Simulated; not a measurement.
# Charge state 0 of H_i (6-fold void) in MgH2 (Pbcn), part 2 of 2

Aim: the structure, spin and electronic states of H_i (6-fold void) in MgH2 (Pbcn) with charge 0. The model is a cell of 96 host atoms with 1 H put in.

Plane-wave PAW DFT, r2SCAN; relaxation and single points of a defect supercell.

So far: Set-up; Relaxing the atoms, r2SCAN.

### Step 3. Single point

Level of this step: plane-wave PAW DFT, r2SCAN; single point of a neutral defect supercell on the structure relaxed with r2SCAN.

This run also reports how far each state near the gap is spread, and the spin density at the nuclei.

File q0_M1.point/input.yaml:

```yaml
crystal:
  checkpoint: "../q0_M1.relax.run"
  host: checkpoint
basis:
  ecutwfc: 500
  xc_grid: 2
hamiltonian:
  xc: r2scan
kpoints:
  mp_grid: { grid: [1, 1, 1] }
magnetization:
  spin_polarized: true
  initial_magnetization: 1
  spin_locking: { lock_magnetization: hard }
scf:
  occupations: { method: fixed }
  max_iter: 60
output:
  forces: true
  eigenvalues: true
  charged_corrections:
    epsilon: [4.21, 4.31, 4.31]
    static_epsilon: [11.71, 11.32, 11.39]
    defect_position: [0.0, 0.43716, 0.375]
  eigenstates: { localisation: true }
  populations: true
  efg: {}
checkpoint:
  read: "../q0_M1.relax.run"
  write: "../q0_M1.point.run"
  compress: false
  write_wavefunctions: false
  write_every: 100000
```

The run is started by

```
dft run input.yaml --threads 4 --pin off --max-ram 6594MiB --backend cpu --events-out ev --progress --plain --runs-dir out
```

Numbers of over 12 decimals in the logs are rounded to 6 here.

Output:

```text
[...]
crystal.checkpoint: the structure is that of <dir>, a `relax` run, at its step 13: its result, under r2scan at a charge of 0 e; 97 atoms read, 0 with a starting moment; crystal.structure_sha256 for this input is
[...]
Crystal: 97 atoms, lattice volume = 948.572 Å³
Basis set: ecut = 500 eV, 24133 PW (Γ), exchange–correlation on 144×160×144 points (8 copies of the dense FFT grid, shifted against one another)
Bands: 290, of which v1, the nominal top of the filled ones, is band 193 counted from 1 (192 counted from 0)
Symmetry: 1 space group operations
[...]
k-points: 1
[...]
Stability of the state it starts from, as read at its close in the collinear treatment: not read, because the mixer in use, unlike msr1, does not test its closes by its own steps (another_mixer); its run was given moments
Starting moments: Σ|m| = 1 μB on 97 of 97 sites; this step starts from the density that it was given
[...]
SCF iter   1: F=—  HF=-62703.271570 eV  |F-HF|=—  |Δ(HF+E_count)|=         —  Δρ=2.35e-7 (↑2.31e-7 ↓2.35e-7)  dr2=1.55e-9  dr2_τ=9.42e-12  dr2_m=3.11e-12  M=1.000 μB ∫|m|=1.119 μB  β_m=1.20  ethr=1.27e-12  ⟨swp⟩=3.5  Hψ=1349  notcnv=0
[...]
SCF iter   2: F=-62703.271570 eV  HF=-62703.271570 eV  |F-HF|=7.79e-10  |Δ(HF+E_count)|=  5.89e-10  Δρ=1.75e-7 (↑1.75e-7 ↓1.72e-7)  dr2=8.78e-10  dr2_τ=5.16e-12  dr2_m=2.14e-13  M=1.000 μB ∫|m|=1.119 μB  ethr=1.00e-12  ⟨swp⟩=2.0  Hψ=754  notcnv=0
SCF 1 converged in 2 iterations: F = -62703.271570 eV  dr2 = 8.78e-10
[...]
this state was not tested for a lower state beside it, because the mixer in use, unlike msr1, does not test its closes by its own steps (another_mixer; see scf.mixing.algorithm and scf.lower_state_search)
SCF converged after 2 iterations
Magnetization: 1.0000 μB (193.0000 up, 192.0000 down)
Absolute magnetization: 1.1181 μB (∫|ρ↑−ρ↓|, with the PAW one-centre terms)
[...]
Per-site moments (μB) at R_I (Å): [(0.00127937, 0.771097), (8.549813590948385e-5, 0.787919), (0.000451672, 0.787060), [... 94 left out ...]
Free energy (F): -62703.271570 eV
[...]
Internal energy: -62703.271570 eV  (E = F + TS)
E sigma→0 (E₀):  -62703.271570 eV
Fermi energy:    4.522182 (↑ 4.522182, ↓ 1.947520) eV
[...]
--- Forces (eV/Å), atoms counted from 1 ---
  atom   1  Mg     0.00973128    -0.00204152    -0.00133758
  atom   2  Mg    -0.00122226     0.00070601     0.00306275
  [... 3 atoms left out ...]
  atom   6  H     -0.00220797     0.00380008     0.00581520
  [... 13 atoms left out ...]
  atom  20  H     -0.00557388    -0.00144551    -0.00735110
  [... 7 atoms left out ...]
  atom  28  Mg    -0.00806646     0.00710658     0.00814439
  [... 7 atoms left out ...]
  atom  36  H     -0.01415069     0.00173381     0.01139727
  [... 12 atoms left out ...]
  atom  49  Mg     0.00346055     0.00309643    -0.00079554
  [... 3 atoms left out ...]
  atom  53  H      0.00316788     0.00009126     0.00537600
  [... 1 atom left out ...]
  atom  55  H      0.00225470    -0.00004101    -0.00011910
  [... 25 atoms left out ...]
  atom  81  H      0.00234163     0.00076271    -0.00536094
  [... 15 atoms left out ...]
  atom  97  H     -0.00267895    -0.00554057    -0.00854694
  max |Σ_I F_I| component: 5.60e-4 eV/Å
--- PAW observables at the nuclei: V_zz in 10²¹ V/m², potentials from the cell's mean, atoms counted from 1 ---
  atom   1  Mg V_zz =    +0.787611   η = 0.4240   by run symmetry: allowed
            electrostatic potential = -1098.046994 V   contact ρ = 7782.447338 e/Å³   contact ρ_s (e/Å³): all electrons +0.032696, valence +0.033046
  [... 8 lines on atoms farther from the defect left out ...]
  atom   6  H  V_zz =    -0.521129   η = 0.7662   by run symmetry: allowed
[...]
atom  20  H  V_zz =    -0.552358   η = 0.7019   by run symmetry: allowed
[...]
atom  28  Mg V_zz =    +0.988301   η = 0.1414   by run symmetry: allowed
[...]
atom  36  H  V_zz =    -0.395607   η = 0.6069   by run symmetry: allowed
[...]
atom  49  Mg V_zz =    -0.324028   η = 0.7175   by run symmetry: allowed
[...]
atom  53  H  V_zz =    -0.531551   η = 0.7306   by run symmetry: allowed
[...]
atom  55  H  V_zz =    -0.532976   η = 0.7087   by run symmetry: allowed
[...]
atom  81  H  V_zz =    -0.577188   η = 0.5368   by run symmetry: allowed
[...]
atom  97  H  V_zz =    -0.424565   η = 0.1420   by run symmetry: allowed
[...]
--- Band table (eV) ---
[...]
--- Löwdin populations: 97 sites ---
  site symbol       q [e]    m [muB]
     0     Mg      8.5049     0.0046
     1     Mg      8.5165     0.0004
  [... 3 atoms left out ...]
     5      H      1.7035    -0.0003
  [... 13 atoms left out ...]
    19      H      1.7019     0.0016
  [... 7 atoms left out ...]
    27     Mg      8.4930     0.0005
  [... 7 atoms left out ...]
    35      H      1.3406     0.2210
  [... 12 atoms left out ...]
    48     Mg      8.5116     0.0001
  [... 3 atoms left out ...]
    52      H      1.7017     0.0008
  [... 1 atom left out ...]
    54      H      1.7033     0.0007
  [... 25 atoms left out ...]
    80      H      1.6952     0.0054
  [... 15 atoms left out ...]
    96      H      1.2556     0.3910
  spilling = 0.005980 (of n_electrons = 385.000000)
```

Wall time 32 s (4 threads of Arm Neoverse V2, shared host); peak memory 2.2 GiB; 2.1 min of CPU time.

States next to the filling edge at the first k-point, on the run's own zero (eigenstates.tsv). The participation number counts the atoms that a state is spread over, of 97; bands count from 0.

```
spin  band  energy (eV)  occupation  participation  largest share on  share
down   186        1.520        1.00           27.1               H24   0.10
down   187        1.553        1.00           30.4               H19   0.07
down   188        1.574        1.00           34.5               H95   0.05
down   189        1.585        1.00           32.8                H8   0.06
down   190        1.696        1.00           66.5               H96   0.03
down   191        1.948        1.00           69.4                H8   0.02
down   192        5.918        0.00           15.6               H97   0.17
down   193        6.442        0.00           80.4              Mg14   0.02
down   194        6.513        0.00           88.1               H83   0.02
down   195        6.730        0.00           72.4               H24   0.03
down   196        6.867        0.00           84.4                H6   0.02
  up   187        1.547        1.00           30.6               H19   0.07
  up   188        1.567        1.00           35.5               H95   0.05
  up   189        1.573        1.00           33.8                H8   0.06
  up   190        1.686        1.00           65.7               H96   0.03
  up   191        1.940        1.00           69.2               H29   0.02
  up   192        4.522        1.00            7.1               H97   0.26
  up   193        6.421        0.00           82.6                H9   0.02
  up   194        6.495        0.00           86.1               H91   0.02
  up   195        6.651        0.00           74.5               H24   0.03
  up   196        6.823        0.00           77.0               H36   0.03
  up   197        6.880        0.00           73.7               H45   0.02
```

Under r2SCAN at the zone centre alone, the highest filled state is spin up, spread over 7 of 97 atoms, and the lowest empty one, 1.40 eV above it, is spin down, spread over 16 of 97 atoms.

Valence electrons by atom (Löwdin), nearest atoms first, with the excess over far atoms of the same element, which can also hold differences between inequivalent host sites (the log counts sites from 0):

```
atom  distance from the centre (Å)  electrons  excess
 H97                          0.91      1.256  -0.452
 H36                          1.84      1.341  -0.367
 H55                          1.92      1.703  -0.005
  H6                          1.97      1.704  -0.005
 H53                          2.08      1.702  -0.006
 H20                          2.11      1.702  -0.006
 H81                          2.12      1.695  -0.013
Mg49                          2.22      8.512  -0.007
```

The largest moments in the atoms' spheres: H97 0.09, H36 0.03, Mg27 0.02, H81 0.01, H5 0.01, H35 0.01 μB.

Isotropic hyperfine couplings from the contact spin densities (Fermi contact term with core polarisation, no dipolar part), the largest:

```
atom  isotope  distance from the centre (Å)  contact spin density (e/Å³)  A (MHz)
 H97       1H                          0.91                        0.808    535.4
 H36       1H                          1.84                        0.238    157.9
Mg27     25Mg                          3.78                         1.29    -52.4
 H81       1H                          2.12                       0.0278     18.4
  H5       1H                          3.66                       0.0211     14.0
Mg50     25Mg                          5.21                        0.274    -11.1
 H20       1H                          2.11                       0.0133      8.8
 H35       1H                          4.77                       0.0131      8.7
Mg40     25Mg                          5.48                        0.206     -8.4
  H8       1H                          3.53                       0.0116      7.7
```

### Step 4. One more run at this charge

A result that moves with a numerical setting isn't converged in it, so settings are changed against the first run's last step.

File q0_M1.try1/input.yaml:

```yaml
crystal:
  lattice:
    - [8.95639272, 0.0, 0.0]
    - [0.0, 10.80279819, 0.0]
    - [0.0, 0.0, 9.80394789]
  atoms:
    - { symbol: Mg, position: [0.25536141, 0.41083875, 0.37584695] }
    - { symbol: Mg, position: [0.00107064, 0.33251979, 0.12344884] }
[... 3 atom lines left out ...]
    - { symbol: H, position: [0.11686097, 0.30371228, 0.28853122] }
[... 7 atom lines left out ...]
    - { symbol: Mg, position: [0.00043566, 0.33293142, 0.62550048] }
[... 5 atom lines left out ...]
    - { symbol: H, position: [0.14404886, 0.43897434, 0.54464487] }
[... 7 atom lines left out ...]
    - { symbol: Mg, position: [-0.01583532, 0.67621461, 0.38244081] }
[... 7 atom lines left out ...]
    - { symbol: H, position: [0.12384133, 0.54714257, 0.28597635] }
[... 12 atom lines left out ...]
    - { symbol: Mg, position: [0.7525228, 0.4202575, 0.37640313] }
[... 3 atom lines left out ...]
    - { symbol: H, position: [0.86048725, 0.44240494, 0.20593633] }
[... 1 atom line left out ...]
    - { symbol: H, position: [0.88782213, 0.30714277, 0.45966665] }
[... 25 atom lines left out ...]
    - { symbol: H, position: [0.8478048, 0.563563, 0.46354673] }
[... 15 atom lines left out ...]
    - { symbol: H, position: [0.04560694, 0.50766437, 0.34571241] }
  host:
    repeats: [2, 2, 2]
    atoms:
      - { symbol: Mg, position: [0.5, 0.83404754, 0.75] }
      - { symbol: Mg, position: [0.0, 0.66595246, 0.25] }
      # ... 10 more atoms of the perfect host
basis:
  ecutwfc: "700 eV"
  xc_grid: 2
hamiltonian:
  xc: r2scan
kpoints:
  mp_grid: { grid: [1, 1, 1] }
magnetization:
  spin_polarized: true
  initial_magnetization: 1
  spin_locking: { lock_magnetization: hard }
scf:
  occupations: { method: fixed }
  max_iter: 60
output:
  forces: true
  eigenvalues: true
  charged_corrections:
    epsilon: [4.21, 4.31, 4.31]
    static_epsilon: [11.71, 11.32, 11.39]
    defect_position: [0.0, 0.43716, 0.375]
```

Output:

```text
[...]
Crystal: 97 atoms, lattice volume = 948.572 Å³
Basis set: ecut = 700 eV, 39911 PW (Γ), exchange–correlation on 160×192×180 points (8 copies of the dense FFT grid, shifted against one another)
Bands: 290, of which v1, the nominal top of the filled ones, is band 193 counted from 1 (192 counted from 0)
Symmetry: 1 space group operations
[...]
k-points: 1
[...]
Starting moments: Σ|m| = 1 μB on 97 of 97 sites
[...]
SCF iter   1: F=—  HF=-62711.514423 eV  |F-HF|=—  |Δ(HF+E_count)|=         —  Δρ=4.08e-2 (↑4.07e-2 ↓4.08e-2)  dr2=5.65e1  dr2_τ=8.97e-2  dr2_m=9.01e-2  M=1.000 μB ∫|m|=1.044 μB  β_m=1.20  ethr=3.10e-3  ⟨swp⟩=5.0  Hψ=1784  notcnv=0  defer=188
[...]
SCF iter  12: F=-62703.349303 eV  HF=-62703.349303 eV  |F-HF|=2.08e-7  |Δ(HF+E_count)|=   2.45e-7  Δρ=1.63e-6 (↑1.62e-6 ↓1.63e-6)  dr2=3.54e-8  dr2_τ=1.94e-9  dr2_m=1.81e-10  M=1.000 μB ∫|m|=1.119 μB  ethr=1.99e-11  ⟨swp⟩=3.0  Hψ=1199  notcnv=0
SCF 1 converged in 12 iterations: F = -62703.349303 eV  dr2 = 3.54e-8
[...]
SCF converged after 12 iterations
Magnetization: 1.0000 μB (193.0000 up, 192.0000 down)
Absolute magnetization: 1.1183 μB (∫|ρ↑−ρ↓|, with the PAW one-centre terms)
[...]
Per-site moments (μB) at R_I (Å): [(0.00127833, 0.771097), (8.554559802477275e-5, 0.787920), (0.000451945, 0.787060), [... 94 left out ...]
Free energy (F): -62703.349303 eV
[...]
Internal energy: -62703.349303 eV  (E = F + TS)
E sigma→0 (E₀):  -62703.349303 eV
Fermi energy:    4.521384 (↑ 4.521384, ↓ 1.947200) eV
[...]
--- Forces (eV/Å), atoms counted from 1 ---
  atom   1  Mg     0.00936151    -0.00173118    -0.00149159
  atom   2  Mg    -0.00100247     0.00028200     0.00317092
  [... 3 atoms left out ...]
  atom   6  H     -0.00218953     0.00373119     0.00592273
  [... 13 atoms left out ...]
  atom  20  H     -0.00551480    -0.00164951    -0.00703237
  [... 7 atoms left out ...]
  atom  28  Mg    -0.00803504     0.00712121     0.00808082
  [... 7 atoms left out ...]
  atom  36  H     -0.01499795     0.00094809     0.01208516
  [... 12 atoms left out ...]
  atom  49  Mg     0.00361004     0.00314153    -0.00094236
  [... 3 atoms left out ...]
  atom  53  H      0.00306442     0.00001888     0.00513400
  [... 1 atom left out ...]
  atom  55  H      0.00235112    -0.00005458    -0.00023758
  [... 25 atoms left out ...]
  atom  81  H      0.00221564     0.00098223    -0.00530893
  [... 15 atoms left out ...]
  atom  97  H     -0.00170956    -0.00483719    -0.00914232
  max |Σ_I F_I| component: 1.18e-3 eV/Å
--- Band table (eV) ---
[...]
```

Elapsed: 57 s, on 4 threads; peak memory 3.6 GiB; 3.7 min of CPU time.

The change under test: basis.ecutwfc = "700 eV" (was 500). Keys that steer the run, such as step limits, occupations and the start, can differ too, as the input shows.

The energy moves by -0.078 eV against the sound run on this structure.

### Step 5. Summary of results

```json
{
  "charge": "0",
  "total moment": "1.00 μB, locked in the input",
  "energy gained in the first finished relaxation of this state as set up": "0.75 eV, from the start as set up",
  "largest displacement from the places given at the start": "0.91 Å",
  "neighbours of H97": "H 1.01, Mg 1.94, Mg 2.17, H 2.20, H 2.26, H 2.27 Å",
  "highest filled state at the first k-point": "spin up, spread over 7 of 97 atoms",
  "lowest empty state at the first k-point": "1.40 eV above it, spin down, spread over 16 of 97 atoms",
  "largest contact hyperfine coupling": "535 MHz (1H, H97)"
}
```

What this shows: At charge 0 the cell relaxes by 0.75 eV from its start (a figure that depends in part on that start) in its first finished relaxation; after the last one (r2SCAN) atoms stand up to 0.91 Å from the places given at the start; at the first k-point the highest filled state is spread over 7 of 97 atoms and the lowest empty one lies 1.40 eV above it. The energy fell by 0.745 eV from the randomly displaced start; against the sites as typed, H97 ends farthest off, by 0.91 Å, once the mean shift is taken out. H97 ends 0.91 Å from where it was put, so the defect's name tells the start alone. What this leaves open: sampling at the zone centre alone can move energies of charged and open-shell states by tenths of an eV or more in cells of this size; the images are only 9.0 Å apart; r2SCAN makes the gap too small and tends to spread out bound carriers.

[Logs are printed without paths, hosts, clocks, repeated set-up lines and the standing remarks that a program may print on its own settings, such as how far it seeks lower states.]

[Hosts, paths, dates, database ids (printed as entryN), source tags and the programs' standing remarks are cut or masked in the printed files.]

[A defect's name tells the site on which it was built; relaxed atoms can leave that site.]

[For some hosts the program warned that the k-mesh of the response run may be too coarse for force constants and the static dielectric constant; such warnings are not shown here.]
